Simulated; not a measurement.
## Collinear magnetic orders of Li2EuGeS4

A self-consistent run ends on one state, which hangs on the start. Several orders of Li2EuGeS4 are therefore started and their energies compared.

Main program and level: unnamed code; PBEsol with U = 4.8 eV on Eu f; plane-wave spin-polarised DFT, collinear, default PAW files, self-consistent single point.

In doubt: couplings from runs with rigid moments are approximate, which bears on exchange couplings and what follows from them.

## (1) Starting point

Symmetry: I-42m, No. 121, tetragonal system. Conventional cell: a = 6.545 Å, b = 6.545 Å, c = 7.696 Å, α = 90.00°, β = 90.00°, γ = 90.00°. Nearest to Li lie 4 S at 2.46 Å. Nearest to Eu lie 8 S at 3.08 to 3.16 Å. Ge has 4 S at 2.21 Å nearest. S has 1 Ge at 2.21 Å and 2 Li at 2.46 Å and 2 Eu at 3.08 to 3.16 Å nearest. Farther neighbours and most contacts between anions are not listed.

## (2) Start 1: ferro +

The first start has every moment pointing the same way.

input.yaml

```yaml
crystal:
  lattice:
    - [-3.27235, 3.27235, 3.848]
    - [3.27235, -3.27235, 3.848]
    - [3.27235, 3.27235, -3.848]
  atoms:
    - { symbol: Li, position: [0.75, 0.25, 0.5] }
    - { symbol: Li, position: [0.25, 0.75, 0.5] }
    - { symbol: Eu, position: [0.0, 0.0, 0.0], spin: 7.0 }
    - { symbol: Ge, position: [0.5, 0.5, 0.0] }
    - { symbol: S, position: [0.46722, 0.46722, 0.60724] }
    - { symbol: S, position: [0.53278, 0.14002, 0.0] }
    - { symbol: S, position: [0.85998, 0.85998, 0.39276] }
    - { symbol: S, position: [0.14002, 0.53278, 0.0] }
magnetization:
  spin_polarized: true
kpoints:
  mp_grid: { grid: [8, 8, 8] }
hamiltonian:
  xc: pbesol
  hubbard:
    sites: [{ species: Eu, l: f, u_eff: 4.8 }]
    projectors: ortho-atomic
scf:
  occupations: { method: fermi_dirac, width: 0.1 }
  lower_state_search: "off"
checkpoint:
  write: ground.run
  compress: false
  write_wavefunctions: false
  write_every: 100000
```

On the command line:

```sh
dft run input.yaml --threads 4 --pin off --max-ram 8192MiB --backend cpu --events-out ev --progress --plain --runs-dir out
```

Numbers of over 12 decimals in the logs are rounded to 6 here.

Output:

```text
Engine: dft, aarch64-unknown-linux-gnu
Pseudopotentials: kind: paw
Pseudopotential: Li, paw, valence charge 3, recommended cutoff 420 eV (normal), Li.paw
Pseudopotential: Eu, paw, valence charge 17, recommended cutoff 420 eV (normal), Eu.paw
Pseudopotential: Ge, paw, valence charge 14, recommended cutoff 420 eV (normal), Ge.paw
Pseudopotential: S, paw, valence charge 6, recommended cutoff 420 eV (normal), S.paw
Functional definition: PBEsol
  exchange = pbesol_x
  correlation = pbesol_c
Crystal: 8 atoms, lattice volume = 164.822 Å³
Basis set: ecut = 420 eV, 3213 PW (Γ)
Bands: 42, of which v1, the nominal top of the filled ones, is band 31 counted from 1 (30 counted from 0)
Symmetry: 8 space group operations
Space group: I-42m (ITA 121), of the structure as read, at distance tolerance 5.5e-5 Å
Magnetic group: BNS 121.327 (UNI 987), of the structure as read, at distance tolerance 5.5e-5 Å
k-points: 59 of 512 (time reversal used)
Non-local potential: Li, projectors of the file, l = 0: 3, l = 1: 2, l = 2: 1
Non-local potential: Eu, projectors of the file, l = 0: 3, l = 1: 2, l = 2: 2, l = 3: 3
Non-local potential: Ge, projectors of the file, l = 0: 2, l = 1: 2, l = 2: 3, l = 3: 1
Non-local potential: S, projectors of the file, l = 0: 2, l = 1: 2, l = 2: 2
PAW form: soft (Blöchl's): semilocal exchange-correlation on the pseudo side does not see the compensation charge
PAW frozen core: Eu, regenerated for the run's functional, and the local potential with it (the file was generated under x = pbe(κ = 0.804, μ = 0.219515), c = pbe(β = 0.066725))
PAW frozen core: Ge, regenerated for the run's functional, and the local potential with it (the file was generated under x = pbe(κ = 0.804, μ = 0.219515), c = pbe(β = 0.066725))
PAW frozen core: S, regenerated for the run's functional, and the local potential with it (the file was generated under x = pbe(κ = 0.804, μ = 0.219515), c = pbe(β = 0.066725))
PAW one-centre angular grid: Li, 110 points (default); XC on 64 Gauss nodes
PAW one-centre angular grid: Eu, 590 points (default); XC on 64 Gauss nodes
PAW one-centre angular grid: Ge, 590 points (default); XC on 64 Gauss nodes
PAW one-centre angular grid: S, 110 points (default); XC on 64 Gauss nodes
Initial density: superposition of atomic densities (chi_scale 0.1, normalization cell, long waves kept (reshape's long-wave potential 0.01 eV rms))
Starting moments: Σ|m| = 7 μB on 1 of 8 sites
Initial wavefunctions: pseudopotential atomic-orbital guess
Functional: x = pbesol(κ = 0.804, μ = 0.123457), c = pbesol(β = 0.046)
SCF iter   1: F=—  HF=-16873.218965 eV  |F-HF|=—  |Δ(HF+E_count)|=         —  Δρ=1.71e-1 (↑1.71e-1 ↓1.18e-1)  dr2=7.06e0  dr2_m=3.10e1  M=7.000 μB ∫|m|=7.430 μB  β_m=1.00  ethr=3.10e-3  ⟨swp⟩=7.3  Hψ=21551  notcnv=0
preconditioner: auto → Resta (q_TF=auto, 2.312 Å⁻¹)  ε∞=4.8  [insulator: Δε(μ)=1.867 eV  Ē_g=9.659 eV  σ=0.100 eV  W_gap=1.00  n_scr=42 (ndim 8)  ℏωp=18.7 eV  f_vac=0.000  D(μ)=0.00/eV (n_scr^D=0)  ε∞_Penn≈4.8]
spin=Collinear: Resta preconditioning applied to the charge; magnetization (m = ρ↑ − ρ↓) channel mixes plain (no charge-response kernel on spin).
SCF iter   2: F=—  HF=-16866.513303 eV  |F-HF|=—  |Δ(HF+E_count)|=    6.71e0  Δρ=3.75e-2 (↑3.75e-2 ↓1.61e-2)  dr2=2.26e0  dr2_m=7.44e-1  M=7.000 μB ∫|m|=7.225 μB  β_m=1.00  ethr=3.10e-3  ⟨swp⟩=3.7  Hψ=13699  notcnv=0  defer=105
SCF iter   3: F=—  HF=-16867.189691 eV  |F-HF|=—  |Δ(HF+E_count)|=   6.76e-1  Δρ=7.18e-3 (↑7.18e-3 ↓6.04e-3)  dr2=2.74e-1  dr2_m=4.13e-3  M=7.000 μB ∫|m|=7.158 μB  β_m=1.00  ethr=3.10e-3  ⟨swp⟩=3.8  Hψ=14143  notcnv=0  defer=409
SCF iter   4: F=—  HF=-16870.525618 eV  |F-HF|=—  |Δ(HF+E_count)|=    3.34e0  Δρ=2.60e-3 (↑2.06e-3 ↓2.60e-3)  dr2=3.38e-2  dr2_m=1.49e-3  M=7.000 μB ∫|m|=7.148 μB  β_m=1.00  ethr=4.48e-4  ⟨swp⟩=3.1  Hψ=9824  notcnv=0  defer=396
SCF iter   5: F=—  HF=-16872.144741 eV  |F-HF|=—  |Δ(HF+E_count)|=    1.62e0  Δρ=2.34e-3 (↑2.34e-3 ↓2.18e-3)  dr2=1.17e-2  dr2_m=4.39e-3  M=7.000 μB ∫|m|=7.134 μB  β_m=0.30  ethr=5.54e-5  ⟨swp⟩=2.4  Hψ=9053  notcnv=0  defer=396
Mixer restart at iter 5: flushing history
spin-set hold released at iteration 5 (site moments contracting): the magnetisation degrees of freedom join the quasi-Newton model from the next iteration; the mixer history was flushed
SCF iter   6: F=—  HF=-16872.730007 eV  |F-HF|=—  |Δ(HF+E_count)|=   5.85e-1  Δρ=2.28e-3 (↑2.16e-3 ↓2.28e-3)  dr2=6.49e-3  dr2_m=5.62e-3  M=7.000 μB ∫|m|=7.130 μB  β_m=0.63  ethr=1.93e-5  ⟨swp⟩=2.1  Hψ=7730  notcnv=0  defer=394
SCF iter   7: F=—  HF=-16873.361973 eV  |F-HF|=—  |Δ(HF+E_count)|=   6.32e-1  Δρ=1.55e-3 (↑1.55e-3 ↓7.92e-4)  dr2=1.24e-3  dr2_m=1.99e-3  M=7.000 μB ∫|m|=7.125 μB  β_m=0.81  ethr=1.06e-5  ⟨swp⟩=3.0  Hψ=10396  notcnv=0  defer=394
SCF iter   8: F=—  HF=-16873.363591 eV  |F-HF|=—  |Δ(HF+E_count)|=   1.62e-3  Δρ=5.30e-4 (↑5.30e-4 ↓3.08e-4)  dr2=9.08e-4  dr2_m=4.40e-5  M=7.000 μB ∫|m|=7.129 μB  β_m=0.69  ethr=2.03e-6  ⟨swp⟩=2.0  Hψ=7988  notcnv=0  defer=394
SCF iter   9: F=—  HF=-16873.363193 eV  |F-HF|=—  |Δ(HF+E_count)|=   3.98e-4  Δρ=2.47e-4 (↑2.47e-4 ↓1.09e-4)  dr2=8.66e-5  dr2_m=3.89e-5  M=7.000 μB ∫|m|=7.127 μB  β_m=0.69  ethr=1.49e-6  ⟨swp⟩=2.0  Hψ=7824  notcnv=0  defer=394
SCF iter  10: F=—  HF=-16873.363297 eV  |F-HF|=—  |Δ(HF+E_count)|=   1.04e-4  Δρ=4.07e-5 (↑4.07e-5 ↓3.68e-5)  dr2=1.50e-5  dr2_m=5.52e-7  M=7.000 μB ∫|m|=7.128 μB  β_m=0.85  ethr=1.42e-7  ⟨swp⟩=2.0  Hψ=7131  notcnv=0  defer=396
SCF iter  11: F=—  HF=-16873.363310 eV  |F-HF|=—  |Δ(HF+E_count)|=   1.26e-5  Δρ=5.87e-6 (↑4.43e-6 ↓5.87e-6)  dr2=3.33e-7  dr2_m=4.85e-9  M=7.000 μB ∫|m|=7.128 μB  β_m=0.92  ethr=2.45e-8  ⟨swp⟩=2.3  Hψ=7206  notcnv=0  defer=396
iter 12 met the thresholds in force, and the SCF goes on: an eigenvalue changes by 1.37 meV, over its tolerance of 0.50 meV (output.eigenvalues, Limitations)
SCF iter  12: F=-16873.363310 eV  HF=-16873.363310 eV  |F-HF|=4.08e-8  |Δ(HF+E_count)|=   2.61e-7  Δρ=1.90e-6 (↑1.90e-6 ↓1.88e-6)  dr2=2.81e-8  dr2_m=3.12e-10  M=7.000 μB ∫|m|=7.128 μB  β_m=0.83  ethr=1.64e-10  ⟨swp⟩=15.5  Hψ=25068  notcnv=0
SCF iter  13: F=-16873.363310 eV  HF=-16873.363310 eV  |F-HF|=5.96e-9  |Δ(HF+E_count)|=   9.64e-9  Δρ=8.35e-7 (↑8.10e-7 ↓8.35e-7)  dr2=6.05e-9  dr2_m=2.08e-11  M=7.000 μB ∫|m|=7.128 μB  ethr=4.60e-11  ⟨swp⟩=1.0  Hψ=12821  notcnv=0
SCF 1 converged in 13 iterations: F = -16873.363310 eV  dr2 = 6.05e-9
  greatest PAW one-centre occupation: 1.000 electrons in one spin orbital (limit 2), on the Eu atom at site 2 (counted from 0), in its partial waves of l = 0
SCF converged after 13 iterations
an eigenvalue changed by more than its tolerance at an iteration that met the thresholds in force, so the SCF went on 1 time: the last check found none over its tolerance
Magnetization: 7.0000 μB (34.0000 up, 27.0000 down)
Absolute magnetization: 7.1276 μB (∫|ρ↑−ρ↓|, with the PAW one-centre terms)
Spin contamination: 0.0079 ħ² per cell (⟨S²⟩ above its minimum at these occupations)
Per-site moments (μB) at R_I (Å): [(0.000517699, 1.013993), (0.000517699, 1.013993), (6.894246, 1.270232), (0.00256277, 0.912080), (-0.011824, 0.912080), (-0.011824, 0.912080), (-0.011824, 0.912080), (-0.011824, 0.912080)]
Free energy (F): -16873.363310 eV
Harris-Foulkes:  -16873.363310 eV  (|F-HF|=5.96e-9)
Internal energy: -16873.363222 eV  (E = F + TS)
E sigma→0 (E₀):  -16873.363266 eV
Entropy (-TS):   -0.000088 eV (-0.011 meV/atom)
Fermi energy:    6.992493 eV
--- Per-component energies (eV) ---
  E_band       = -407.619205
  E_kinetic    = 932.470338
  E_local      = -5891.176551  (includes V_loc(G=0)·N_el)
  E_nonlocal   = 957.074911
  E_hartree    = 2423.163069
  E_xc         = -656.549293
  E_vxc        = -644.158683  (∫ρ·V_xc dr)
  E_hubbard    = 0.116642  (on-site DFT+U / exact-exchange correction)
  E_vhub       = -16.504717  (the Hubbard potential's part of the band-sum identity)
  E_paw        = -10650.209135  (= ΣΔE_a)
  E_vpaw       = -591.653449  (= ΣTr[D̂ρ^β])
  E_aug_tail   = 0.000291  (compensation charges beyond the density's cutoff)
  E_ewald      = -3990.006058
  E_core_change = 1.752565  (= ΣΔE_core)
  E_smearing   = -0.000088  (= −TS)
  E_closure    = -0.000000  (closes the sum)
  Σ components = -16873.363310   (vs F -16873.363310, Δ=0.00e0)
Occupation matrices written to <dir>
```

It took 34 s on 4 threads of Arm Neoverse V1, shared host; peak memory 1 GiB.

In the SCF lines HF is the Harris–Foulkes energy and dr2 the Hartree energy of the density residual, in eV; the loop may stop once dr2 is under the threshold and the program's other checks hold. Hψ counts applications of the Hamiltonian.

Site moment by atom:

```
atom  site moment (μB)
 Li1              0.00
 Li2              0.00
 Eu3              6.89
 Ge4              0.00
  S5             -0.01
  S6             -0.01
  S7             -0.01
  S8             -0.01
```

The run ends ferromagnetic, with moments up to 6.89 μB.

## (3) Run 2 (antiferro q=(1/2,1/2,1/2) +−)

Wavevectors q are in fractions of the reciprocal vectors of the first cell as typed.

Now an order with opposed moments, at the same cutoff and smearing.

The cell is doubled to 16 atoms to hold this order.

input.yaml, the sections that differ from step 2:

```yaml
crystal:
  lattice:
    - [-6.5447, 6.5447, 7.696]
    - [0.0, 0.0, 7.696]
    - [0.0, 6.5447, 0.0]
  atoms:
    - { symbol: Li, position: [0.0, 0.25, 0.5] }
    - { symbol: Li, position: [0.5, 0.25, 0.5] }
    - { symbol: Li, position: [0.5, 0.75, 0.5] }
    - { symbol: Li, position: [0.0, 0.75, 0.5] }
    - { symbol: Eu, position: [0.0, 0.0, 0.0], spin: 7.0 }
    - { symbol: Eu, position: [0.5, 0.0, 0.0], spin: -7.0 }
    - { symbol: Ge, position: [0.0, 0.5, 0.0] }
    - { symbol: Ge, position: [0.5, 0.5, 0.0] }
    - { symbol: S, position: [0.69638, 0.46722, 0.60724] }
    - { symbol: S, position: [0.19638, 0.46722, 0.60724] }
    - { symbol: S, position: [0.19638, 0.14002, 0.0] }
    - { symbol: S, position: [0.69638, 0.14002, 0.0] }
    - { symbol: S, position: [0.80362, 0.85998, 0.39276] }
    - { symbol: S, position: [0.30362, 0.85998, 0.39276] }
    - { symbol: S, position: [0.80362, 0.53278, 0.0] }
    - { symbol: S, position: [0.30362, 0.53278, 0.0] }
kpoints:
  mp_grid: { grid: [4, 8, 8] }
# magnetization, hamiltonian, scf, checkpoint: as in step 2
```

Output:

```text
[...]
Crystal: 16 atoms, lattice volume = 329.644 Å³
Basis set: ecut = 420 eV, 6437 PW (Γ)
Bands: 84, of which v1, the nominal top of the filled ones, is band 61 counted from 1 (60 counted from 0)
[... 1 set-up line as in the run before ...]
[...]
k-points: 39 of 256 (time reversal used)
[...]
Starting moments: Σ|m| = 14 μB on 2 of 16 sites
Starting magnetic order: antiferromagnet; a translation exchanges its spin sublattices: spin-degenerate at every k-point
[...]
the translation (0.5, 0, 0) carries every atom to within crystal.symmetry.tolerance of an atom of its element with the starting moment reversed, but both spin channels are solved: the dense FFT box has an odd point count along it
SCF iter   1: F=—  HF=-33746.497787 eV  |F-HF|=—  |Δ(HF+E_count)|=         —  Δρ=1.47e-1 (↑1.47e-1 ↓1.47e-1)  dr2=1.42e1  dr2_m=6.20e1  M=-0.000 μB ∫|m|=14.834 μB  β_m=1.00  ethr=3.10e-3  ⟨swp⟩=6.9  Hψ=29136  notcnv=0
[...]
SCF iter  13: F=-33746.728083 eV  HF=-33746.728083 eV  |F-HF|=2.45e-8  |Δ(HF+E_count)|=   1.83e-8  Δρ=1.59e-6 (↑1.22e-6 ↓1.59e-6)  dr2=2.00e-8  dr2_m=2.20e-9  M=-0.000 μB ∫|m|=14.250 μB  ethr=8.20e-11  ⟨swp⟩=3.0  Hψ=14965  notcnv=0
SCF 1 converged in 13 iterations: F = -33746.728083 eV  dr2 = 2.00e-8
[...]
SCF converged after 13 iterations
Magnetization: -0.0000 μB (61.0000 up, 61.0000 down)
Absolute magnetization: 14.2499 μB (∫|ρ↑−ρ↓|, with the PAW one-centre terms)
[...]
Per-site moments (μB) at R_I (Å): [(6.161292818922485e-8, 1.013993), (6.161292806544833e-8, 1.013993), (6.161292809980473e-8, 1.013993), (6.16129283363019e-8, 1.013993), (6.897693, 1.270232), (-6.897696, 1.270232), (-0.000977377, 0.912080), (0.000977408, 0.912080), (-0.00105777, 0.912080), (0.00105776, 0.912080), (0.00105776, 0.912080), (-0.00105777, 0.912080), (0.00105776, 0.912080), (-0.00105777, 0.912080), (0.00105776, 0.912080), (-0.00105777, 0.912080)]
Free energy (F): -33746.728083 eV
[...]
Internal energy: -33746.727917 eV  (E = F + TS)
E sigma→0 (E₀):  -33746.728000 eV
Entropy (-TS):   -0.000166 eV (-0.010 meV/atom)
Fermi energy:    6.994389 eV
[...]
Occupation matrices written to <dir>
```

Wall time 1.7 min (4 threads); peak memory 2.2 GiB; 6.3 min of CPU time.

Site moment by atom:

```
atom  site moment (μB)
 Li1              0.00
 Li2              0.00
 Li3              0.00
 Li4              0.00
 Eu5              6.90
 Eu6             -6.90
 Ge7              0.00
 Ge8              0.00
  S9              0.00
 S10              0.00
 S11              0.00
 S12              0.00
 S13              0.00
 S14              0.00
 S15              0.00
 S16              0.00
```

The run ends antiferromagnetic, with moments up to 6.90 μB, 0.0914 meV an atom below the first run in free energy.

## (4) Start 3: antiferro q=(0,0,1/2) +−

A self-consistent run from these starting moments shows which magnetic state they lead to.

This order needs a doubled cell of 16 atoms.

This run holds the same structure in another cell (a 12.037 → 6.019 Å, b 7.696 → 6.019 Å, c 6.545 → 12.037 Å, α 90.0 → 114.1°, β 57.1 → 114.1°, γ 50.3 → 100.5°).

input.yaml, the sections that differ from step 3:

```yaml
crystal:
  lattice:
    - [-3.27235, 3.27235, 3.848]
    - [3.27235, -3.27235, 3.848]
    - [6.5447, 6.5447, -7.696]
  atoms:
    - { symbol: Li, position: [0.75, 0.25, 0.25] }
    - { symbol: Li, position: [0.75, 0.25, 0.75] }
    - { symbol: Li, position: [0.25, 0.75, 0.25] }
    - { symbol: Li, position: [0.25, 0.75, 0.75] }
    - { symbol: Eu, position: [0.0, 0.0, 0.0], spin: 7.0 }
    - { symbol: Eu, position: [0.0, 0.0, 0.5], spin: -7.0 }
    - { symbol: Ge, position: [0.5, 0.5, 0.0] }
    - { symbol: Ge, position: [0.5, 0.5, 0.5] }
    - { symbol: S, position: [0.46722, 0.46722, 0.30362] }
    - { symbol: S, position: [0.46722, 0.46722, 0.80362] }
    - { symbol: S, position: [0.53278, 0.14002, 0.0] }
    - { symbol: S, position: [0.53278, 0.14002, 0.5] }
    - { symbol: S, position: [0.85998, 0.85998, 0.19638] }
    - { symbol: S, position: [0.85998, 0.85998, 0.69638] }
    - { symbol: S, position: [0.14002, 0.53278, 0.0] }
    - { symbol: S, position: [0.14002, 0.53278, 0.5] }
kpoints:
  mp_grid: { grid: [8, 8, 4] }
# magnetization, hamiltonian, scf, checkpoint: as in step 3
```

Output:

```text
[...]
Crystal: 16 atoms, lattice volume = 329.644 Å³
Basis set: ecut = 420 eV, 6437 PW (Γ)
Bands: 84, of which v1, the nominal top of the filled ones, is band 61 counted from 1 (60 counted from 0)
Symmetry: 4 space group operations
[...]
k-points: 55 of 256 (time reversal used)
[...]
Starting moments: Σ|m| = 14 μB on 2 of 16 sites
[...]
Free energy (F): -33746.727382 eV
[...]
Internal energy: -33746.727214 eV  (E = F + TS)
E sigma→0 (E₀):  -33746.727298 eV
Entropy (-TS):   -0.000168 eV (-0.011 meV/atom)
Fermi energy:    6.994336 eV
[...]
Occupation matrices written to <dir>
[key lines of the parts left out:]
SCF converged after 13 iterations
Magnetization: 0.0000 μB (61.0000 up, 61.0000 down)
```

Wall time 2 min (4 threads); peak memory 2.8 GiB; 7.9 min of CPU time.

Site moment by atom:

```
atom  site moment (μB)
 Li1              0.00
 Li2              0.00
 Li3              0.00
 Li4              0.00
 Eu5              6.90
 Eu6             -6.90
 Ge7              0.00
 Ge8              0.00
  S9              0.00
 S10              0.00
 S11             -0.01
 S12              0.01
 S13              0.00
 S14              0.00
 S15             -0.01
 S16              0.01
```

The run ends antiferromagnetic, with moments up to 6.90 μB.

## (5) Energies of the orders

Lowest of the starts tried; no proof of the ground state. Ranking, by row:

```
                 typed order        final state  order kept  energy over the lowest (meV an atom)  energy (meV a magnetic atom)  largest moment (μB)  net moment (μB a cell)  atoms
antiferro q=(1/2,1/2,1/2) +-  antiferromagnetic         yes                                     0                             0                6.898                       0     16
    antiferro q=(0,0,1/2) +-  antiferromagnetic         yes                                 0.044                          0.35                6.896                       0     16
                     ferro +      ferromagnetic         yes                                 0.091                         0.732                6.894                       7      8
```

## (6) Do the couplings give these energies?

Couplings from a run on the lowest state (rigid moments), the nearest shells, then any above a tenth of the largest J:

```
 pair  distance (Å)  mean J (meV)  range within the shell (meV)
Eu–Eu          6.02       -0.0466                             0
Eu–Eu          6.54      -0.00302                             0
Eu–Eu          7.70       0.00127                             0
Eu–Eu          9.26      -0.00326                             0
```

With E = −Σ J e·e over ordered pairs, summed pair by pair out to 10.10 Å, the orders cost (meV a magnetic atom):

```
                 typed order  self-consistent  from the couplings
antiferro q=(1/2,1/2,1/2) +-              0.0                 0.0
    antiferro q=(0,0,1/2) +-              0.4                 0.4
                     ferro +              0.7                 0.7
```

## (7) Summary of results

| Quantity | Value |
| --- | --- |
| lowest state found | antiferromagnetic (typed antiferro q=(1/2,1/2,1/2) +−) |
| largest site moment in that state | 6.90 μB |
| net moment a cell in that state | 0 μB |
| next state | antiferromagnetic, 0.350 meV a magnetic atom higher |

In words: Of the runs that finished, the antiferromagnetic state from the start «antiferro q=(1/2,1/2,1/2) +−» lies lowest, with moments up to 6.90 μB, 0.35 meV a magnetic atom below the next, another antiferromagnetic state. The two lowest states lie so close that the mesh, the functional or spin–orbit coupling could swap them. The moments on Eu change by no more than 1 % between the orders, so they keep their size. The couplings rank the orders as the self-consistent runs do; the largest miss is 0.0134 meV, on an order at 0.732 meV.

To bear in mind: Only 3 distinct collinear end states were compared; further patterns, canted and longer-period orders are not in the ranking. The cell is a database entry; whether it is the phase that this substance takes at low temperature was not checked, so the results belong to this structure alone. The program's own search for lower states was off in the run that this rests on. The 4f shell is half filled, so it carries no orbital moment to first order.

[Logs and program files are shortened in this print: banners, set-up blocks, solver, clock and traceback lines can be left out without a mark of their own.]

[Logs are printed without paths, hosts, clocks, repeated set-up lines and the standing remarks that a program may print on its own settings, such as how far it seeks lower states.]

[Hosts, paths, dates, database ids (printed as entryN), source tags and the programs' standing remarks are cut or masked in the printed files.]

[Where a cell is said to come from a database of computed structures, the database is the Materials Project.]
